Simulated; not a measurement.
## RbScS2: convergence and level of theory in optics

Aim: to see which settings the spectrum of RbScS2 depends on, and what each costs.

Calculated with an electronic-structure code; DFT, PBE, plane-wave PAW, default files, scalar-relativistic, independent-particle optical response without local fields.

Most raw output is cut from this account.

### 1. The starting structure

The structure is trigonal, space group R-3m (No. 166). The conventional cell has a = 3.830 Å, b = 3.830 Å, c = 22.656 Å, α = 90.00°, β = 90.00°, γ = 120.00°. Rb has 6 S at 3.25 Å nearest. Nearest to Sc lie 6 S at 2.61 Å. Nearest to S lie 3 Sc at 2.61 Å and 3 Rb at 3.25 Å. Farther neighbours and most contacts between anions are not listed.

As a file:

```cif
data_structure
_symmetry_space_group_name_H-M 'P 1'
_symmetry_Int_Tables_number 1
_cell_length_a 7.8691
_cell_length_b 7.8691
_cell_length_c 7.8691
_cell_angle_alpha 28.169
_cell_angle_beta 28.169
_cell_angle_gamma 28.169
_cell_volume 95.93
loop_
_atom_site_label
_atom_site_type_symbol
_atom_site_fract_x
_atom_site_fract_y
_atom_site_fract_z
_atom_site_occupancy
Rb1 Rb 0.00000 0.00000 0.00000 1
Sc2 Sc 0.50000 0.50000 0.50000 1
S3 S 0.77189 0.77189 0.77189 1
S4 S 0.22811 0.22811 0.22811 1
```

### 2. Spectrum

With the density converged, the vertical transitions are summed over the zone.

Input file input.yaml:

```yaml
crystal:
  lattice:
    - [1.91495, 1.105596898, 7.552]
    - [-1.91495, 1.105596898, 7.552]
    - [0.0, -2.211193796, 7.552]
  atoms:
    - { symbol: Rb, position: [0.0, 0.0, 0.0] }
    - { symbol: Sc, position: [0.5, 0.5, 0.5] }
    - { symbol: S, position: [0.77189, 0.77189, 0.77189] }
    - { symbol: S, position: [0.22811, 0.22811, 0.22811] }
kpoints:
  mp_grid: { grid: [7, 7, 7] }
scf:
  occupations: { method: fixed }
hamiltonian:
  xc: pbe
  pseudopotentials: { kind: paw }
output:
  optics:
    e_range: [0, 22]
    de: 0.05
    sigma: 0.15
    nscf_kmesh: { grid: [10, 10, 10] }
    bands: { spectra_wanted_up_to: 22 }
```

Launch:

```console
dft run input.yaml --threads 4 --pin off --max-ram 8192MiB --backend cpu --events-out ev --progress --plain --runs-dir out
```

The job ended after 32 s (4 threads of Intel Xeon Platinum 8488C (Sapphire Rapids), shared host; peak memory 2 GiB; 2.1 min of CPU time).

Numbers from this step:

* electronic dielectric constant ε∞, mean over x, y and z (by symmetry where fewer were run): 6.375
* absorption onset, first axis (α over 10⁴ cm⁻¹, or the direct gap if that lies higher): 2.483 eV
* main peak of Im epsilon, first axis: 2.935 eV
* photocurrent from vertical transitions in a film 500 nm thick on a perfect mirror (two passes), AM1.5G, no front reflection, all carriers collected: 6.413 mA/cm²
* least direct gap on the mesh: 2.483 eV
* bands summed: 66
* spectra valid up to: 29.32 eV
* program's estimate of the k-sum error in Im epsilon: 0.15 %
* electrons in the f-sum: 25.78

The Im ε has structure finer than the step of the table below, so its rows give means over 0.5 eV, whole bins alone (the curve runs from 0 to 22 eV). Peaks (eV: height): E ∥ x or y 2.95: 11.1, 4.65: 8.44, 7.50: 5.18; E ∥ z 4.75: 9.06, 7.60: 7.20, 18.50: 2.04.

The Im ε by photon energy; means over each step:

| photon energy (eV) | E ∥ x or y | E ∥ z |
| --- | --- | --- |
| 1.5 | 0 | 0 |
| 2.0 | 0.00173 | 1.8e-4 |
| 2.5 | 2.83 | 0.925 |
| 3.0 | 10.0 | 4.07 |
| 3.5 | 4.61 | 3.66 |
| 4.0 | 4.43 | 3.60 |
| 4.5 | 7.71 | 6.17 |
| 5.0 | 7.07 | 7.15 |
| 5.5 | 6.69 | 5.75 |
| 6.0 | 5.78 | 4.55 |
| 6.5 | 2.86 | 4.43 |
| 7.0 | 2.44 | 4.87 |
| 7.5 | 4.73 | 6.82 |
| 8.0 | 3.00 | 5.94 |
| 8.5 | 2.92 | 3.77 |
| 9.0 | 3.17 | 3.14 |
| 9.5 | 3.00 | 2.83 |
| 10.0 | 2.67 | 2.66 |
| 10.5 | 2.22 | 2.37 |
| 11.0 | 2.26 | 2.39 |
| 11.5 | 2.12 | 2.12 |
| 12.0 | 2.05 | 1.92 |
| 12.5 | 1.92 | 1.69 |
| 13.0 | 1.75 | 1.35 |
| 13.5 | 1.24 | 1.17 |
| 14.0 | 1.43 | 0.903 |
| 14.5 | 1.69 | 1.11 |
| 15.0 | 1.81 | 0.956 |
| 15.5 | 1.43 | 0.772 |
| 16.0 | 1.34 | 0.690 |
| 16.5 | 1.37 | 0.920 |
| 17.0 | 1.16 | 1.17 |
| 17.5 | 1.26 | 1.33 |
| 18.0 | 1.17 | 1.36 |
| 18.5 | 1.12 | 1.91 |
| 19.0 | 0.757 | 1.37 |
| 19.5 | 0.503 | 0.696 |
| 20.0 | 0.496 | 0.633 |
| 20.5 | 0.486 | 0.665 |
| 21.0 | 0.483 | 0.621 |
| 21.5 | 0.599 | 0.466 |

### 3. Sum at the mesh points, 10×10×10

Without k·p interpolation the sum runs over the mesh points alone, as most programs do it; it is cheaper and noisier.

input.yaml: that of step 2 with these lines changed.

```diff
@@ -23,2 +23,3 @@
     nscf_kmesh: { grid: [10, 10, 10] }
+    kdotp_interpolation: "off"
     bands: { spectra_wanted_up_to: 22 }
```

Elapsed: 12 s, on 4 threads; peak memory 0.97 GiB.

This step gave:

```
electronic dielectric constant ε∞, mean over x, y and z (by symmetry where fewer were run) : 6.383
spectra valid up to                                                                        : 29.35 eV
electrons in the f-sum                                                                     : 25.79
```

The sum runs over mesh points 0.19 Å⁻¹ apart with no interpolation, so peaks are partly noise of the mesh and static values carry its error.

The Im ε, E ∥ x or y has structure finer than the step of the table below, so its rows give means over 0.5 eV, whole bins alone (the curve runs from 0 to 22 eV). Peaks (eV: height): base run 2.95: 11.1, 4.65: 8.44, 7.50: 5.18; sum at the mesh points, 10×10×10 2.85: 10.0, 4.75: 8.64, 7.55: 4.59.

The runs together, line E ∥ x or y. Table of Im ε, E ∥ x or y by photon energy; means over each step:

| photon energy (eV) | base run | sum at the mesh points, 10×10×10 |
| --- | --- | --- |
| 1.5 | 0 | 0 |
| 2.0 | 0.00173 | 0.00503 |
| 2.5 | 2.83 | 3.26 |
| 3.0 | 10.0 | 9.25 |
| 3.5 | 4.61 | 5.24 |
| 4.0 | 4.43 | 4.07 |
| 4.5 | 7.71 | 7.78 |
| 5.0 | 7.07 | 7.13 |
| 5.5 | 6.69 | 6.59 |
| 6.0 | 5.78 | 5.87 |
| 6.5 | 2.86 | 2.81 |
| 7.0 | 2.44 | 2.59 |
| 7.5 | 4.73 | 4.50 |
| 8.0 | 3.00 | 3.13 |
| 8.5 | 2.92 | 2.92 |
| 9.0 | 3.17 | 3.15 |
| 9.5 | 3.00 | 3.05 |
| 10.0 | 2.67 | 2.60 |
| 10.5 | 2.22 | 2.23 |
| 11.0 | 2.26 | 2.32 |
| 11.5 | 2.12 | 2.08 |
| 12.0 | 2.05 | 2.00 |
| 12.5 | 1.92 | 1.98 |
| 13.0 | 1.75 | 1.73 |
| 13.5 | 1.24 | 1.25 |
| 14.0 | 1.43 | 1.44 |
| 14.5 | 1.69 | 1.69 |
| 15.0 | 1.81 | 1.81 |
| 15.5 | 1.43 | 1.41 |
| 16.0 | 1.34 | 1.37 |
| 16.5 | 1.37 | 1.36 |
| 17.0 | 1.16 | 1.16 |
| 17.5 | 1.26 | 1.24 |
| 18.0 | 1.17 | 1.25 |
| 18.5 | 1.12 | 1.04 |
| 19.0 | 0.757 | 0.823 |
| 19.5 | 0.503 | 0.458 |
| 20.0 | 0.496 | 0.504 |
| 20.5 | 0.486 | 0.521 |
| 21.0 | 0.483 | 0.437 |
| 21.5 | 0.599 | 0.626 |

ε∞ stays at 6.38 and the least direct gap stays at 2.48 eV, in 38 % of the base run's time.

### 4. Norm-conserving files

Against step 2, at the same geometry, the potentials and the cutoff change.

Another family of potentials for the same physics.

This step: DFT, PBE, plane waves, norm-conserving files, scalar-relativistic, independent-particle optical response without local fields.

input.yaml: that of step 3 with these lines changed.

```diff
@@ -16,3 +16,3 @@
   xc: pbe
-  pseudopotentials: { kind: paw }
+  pseudopotentials: { kind: nc }
 output:
@@ -23,3 +23,2 @@
     nscf_kmesh: { grid: [10, 10, 10] }
-    kdotp_interpolation: "off"
     bands: { spectra_wanted_up_to: 22 }
```

The cutoff isn't typed and follows the default for these files.

It took 75 s on 4 threads; peak memory 3.3 GiB; 4.9 min of CPU time.

Numbers from this step:

| Quantity | Value |
| --- | --- |
| electronic dielectric constant ε∞, mean over x, y and z (by symmetry where fewer were run) | 6.377 |
| absorption onset, first axis (α over 10⁴ cm⁻¹, or the direct gap if that lies higher) | 2.490 eV |
| main peak of Im epsilon, first axis | 2.941 eV |
| photocurrent from vertical transitions in a film 500 nm thick on a perfect mirror (two passes), AM1.5G, no front reflection, all carriers collected | 6.315 mA/cm² |
| least direct gap on the mesh | 2.490 eV |
| spectra valid up to | 29.32 eV |
| program's estimate of the k-sum error in Im epsilon | 0.16 % |
| electrons in the f-sum | 26.19 |

The Im ε, E ∥ x or y has structure finer than the step of the table below, so its rows give means over 0.5 eV, whole bins alone (the curve runs from 0 to 22 eV). Peaks (eV: height): base run 2.95: 11.1, 4.65: 8.44, 7.50: 5.18; norm-conserving files 2.95: 11.1, 4.65: 8.42, 7.55: 5.18.

The runs together, line E ∥ x or y. The Im ε, E ∥ x or y by photon energy; means over each step:

| photon energy (eV) | base run | norm-conserving files |
| --- | --- | --- |
| 1.5 | 0 | 0 |
| 2.0 | 0.00173 | 0.00138 |
| 2.5 | 2.83 | 2.71 |
| 3.0 | 10.0 | 10.0 |
| 3.5 | 4.61 | 4.65 |
| 4.0 | 4.43 | 4.39 |
| 4.5 | 7.71 | 7.64 |
| 5.0 | 7.07 | 7.10 |
| 5.5 | 6.69 | 6.70 |
| 6.0 | 5.78 | 5.82 |
| 6.5 | 2.86 | 2.90 |
| 7.0 | 2.44 | 2.43 |
| 7.5 | 4.73 | 4.73 |
| 8.0 | 3.00 | 3.01 |
| 8.5 | 2.92 | 2.92 |
| 9.0 | 3.17 | 3.17 |
| 9.5 | 3.00 | 3.01 |
| 10.0 | 2.67 | 2.69 |
| 10.5 | 2.22 | 2.23 |
| 11.0 | 2.26 | 2.28 |
| 11.5 | 2.12 | 2.14 |
| 12.0 | 2.05 | 2.07 |
| 12.5 | 1.92 | 1.94 |
| 13.0 | 1.75 | 1.77 |
| 13.5 | 1.24 | 1.26 |
| 14.0 | 1.43 | 1.45 |
| 14.5 | 1.69 | 1.71 |
| 15.0 | 1.81 | 1.83 |
| 15.5 | 1.43 | 1.45 |
| 16.0 | 1.34 | 1.36 |
| 16.5 | 1.37 | 1.39 |
| 17.0 | 1.16 | 1.19 |
| 17.5 | 1.26 | 1.29 |
| 18.0 | 1.17 | 1.20 |
| 18.5 | 1.12 | 1.14 |
| 19.0 | 0.757 | 0.773 |
| 19.5 | 0.503 | 0.513 |
| 20.0 | 0.496 | 0.506 |
| 20.5 | 0.486 | 0.497 |
| 21.0 | 0.483 | 0.494 |
| 21.5 | 0.599 | 0.610 |

ε∞ stays at 6.38, the least direct gap goes from 2.48 to 2.49 eV, the onset goes from 2.48 to 2.49 eV and the main peak stays at 2.94 eV, at 2.3 times the base run's time.

### 5. All-electron LAPW

An all-electron basis checks the pseudopotential approximation; it sums at mesh points, without interpolation.

This step: DFT, PBE, all-electron LAPW, scalar-relativistic, independent-particle optical response without local fields.

input.yaml: that of step 4 with these lines changed.

```diff
@@ -16,3 +16,3 @@
   xc: pbe
-  pseudopotentials: { kind: nc }
+  pseudopotentials: { kind: all_electron, lapw: {} }
 output:
```

Run time: 50 s. Hardware: 4 threads; peak memory 1.1 GiB; 3.3 min of CPU time.

This step gave:

* electronic dielectric constant ε∞, mean over x, y and z (by symmetry where fewer were run): 6.373
* least direct gap on the mesh: 2.483 eV
* bands summed: 88
* spectra valid up to: 31.31 eV
* electrons in the f-sum: 28.34

The sum runs over mesh points 0.19 Å⁻¹ apart with no interpolation, so peaks are partly noise of the mesh and static values carry its error.

The Im ε, E ∥ x or y has structure finer than the step of the table below, so its rows give means over 0.5 eV, whole bins alone (the curve runs from 0 to 22 eV). Peaks (eV: height): base run 2.95: 11.1, 4.65: 8.44, 7.50: 5.18; all-electron LAPW 2.85: 10.1, 4.75: 8.64, 7.55: 4.59.

The runs together, line E ∥ x or y. The Im ε, E ∥ x or y by photon energy; means over each step:

```csv
photon energy (eV),base run,all-electron LAPW
1.5,0,0
2.0,0.00173,0.00496
2.5,2.83,3.26
3.0,10.0,9.25
3.5,4.61,5.24
4.0,4.43,4.06
4.5,7.71,7.77
5.0,7.07,7.13
5.5,6.69,6.59
6.0,5.78,5.87
6.5,2.86,2.80
7.0,2.44,2.59
7.5,4.73,4.50
8.0,3.00,3.13
8.5,2.92,2.92
9.0,3.17,3.15
9.5,3.00,3.05
10.0,2.67,2.60
10.5,2.22,2.23
11.0,2.26,2.32
11.5,2.12,2.08
12.0,2.05,2.00
12.5,1.92,1.98
13.0,1.75,1.73
13.5,1.24,1.25
14.0,1.43,1.44
14.5,1.69,1.69
15.0,1.81,1.81
15.5,1.43,1.41
16.0,1.34,1.37
16.5,1.37,1.36
17.0,1.16,1.16
17.5,1.26,1.24
18.0,1.17,1.25
18.5,1.12,1.04
19.0,0.757,0.824
19.5,0.503,0.459
20.0,0.496,0.504
20.5,0.486,0.521
21.0,0.483,0.437
21.5,0.599,0.626
```

ε∞ hardly moves (6.375 to 6.373) and the least direct gap stays at 2.48 eV, at 1.6 times the base run's time. This run lacks the estimate for the higher bands; the summed bands alone gave 6.36 in the other. Part of this change is the error of a sum at mesh points without interpolation, not the method.

### 6. Runs side by side

Times are for 4 threads of Intel Xeon Platinum 8488C (Sapphire Rapids), shared host. The runs compared:

| no. | run | electronic dielectric constant ε∞, mean over x, y and z (by symmetry where fewer were run) | least direct gap on the mesh (eV) | time | memory (GiB) |
| --- | --- | --- | --- | --- | --- |
| 1 | spectrum | 6.375 | 2.483 | 32 s | 2.0 |
| 2 | sum at the mesh points, 10×10×10 (k not converged) | 6.383 | 2.483 | 12 s | 0.97 |
| 3 | norm-conserving files | 6.377 | 2.490 | 75 s | 3.3 |
| 4 | all-electron LAPW (k not converged) | 6.373 | 2.483 | 50 s | 1.1 |

### 7. Summary of results

| Property | Result |
| --- | --- |
| electronic dielectric constant ε∞, mean over x, y and z (by symmetry where fewer were run) (independent particles) | 6.38 |
| absorption onset, first axis (α over 10⁴ cm⁻¹, or the direct gap if that lies higher) | 2.48 eV |
| main peak of Im epsilon, first axis | 2.94 eV |
| photocurrent from vertical transitions in a film 500 nm thick on a perfect mirror (two passes), AM1.5G, no front reflection, all carriers collected | 6.41 mA/cm² |

**Reading.** ε∞ changes by under 1 % in “all-electron LAPW”, “sum at the mesh points, 10×10×10” and “norm-conserving files”. Lines 0.15 eV wide carry a tail of absorption under the direct gap, past the threshold already at 2.36 eV. Excitons and phonon-assisted transitions are missing, and so are local fields; PBE gaps are as a rule too small, which pulls the onset down and ε∞ up. In the base run ε includes the program's bounded estimate of what the bands above those summed add.

[Logs are printed without paths, hosts, clocks, repeated set-up lines and the standing remarks that a program may print on its own settings, such as how far it seeks lower states.]

[Hosts, paths, dates, database ids (printed as entryN), source tags and the programs' standing remarks are cut or masked in the printed files.]
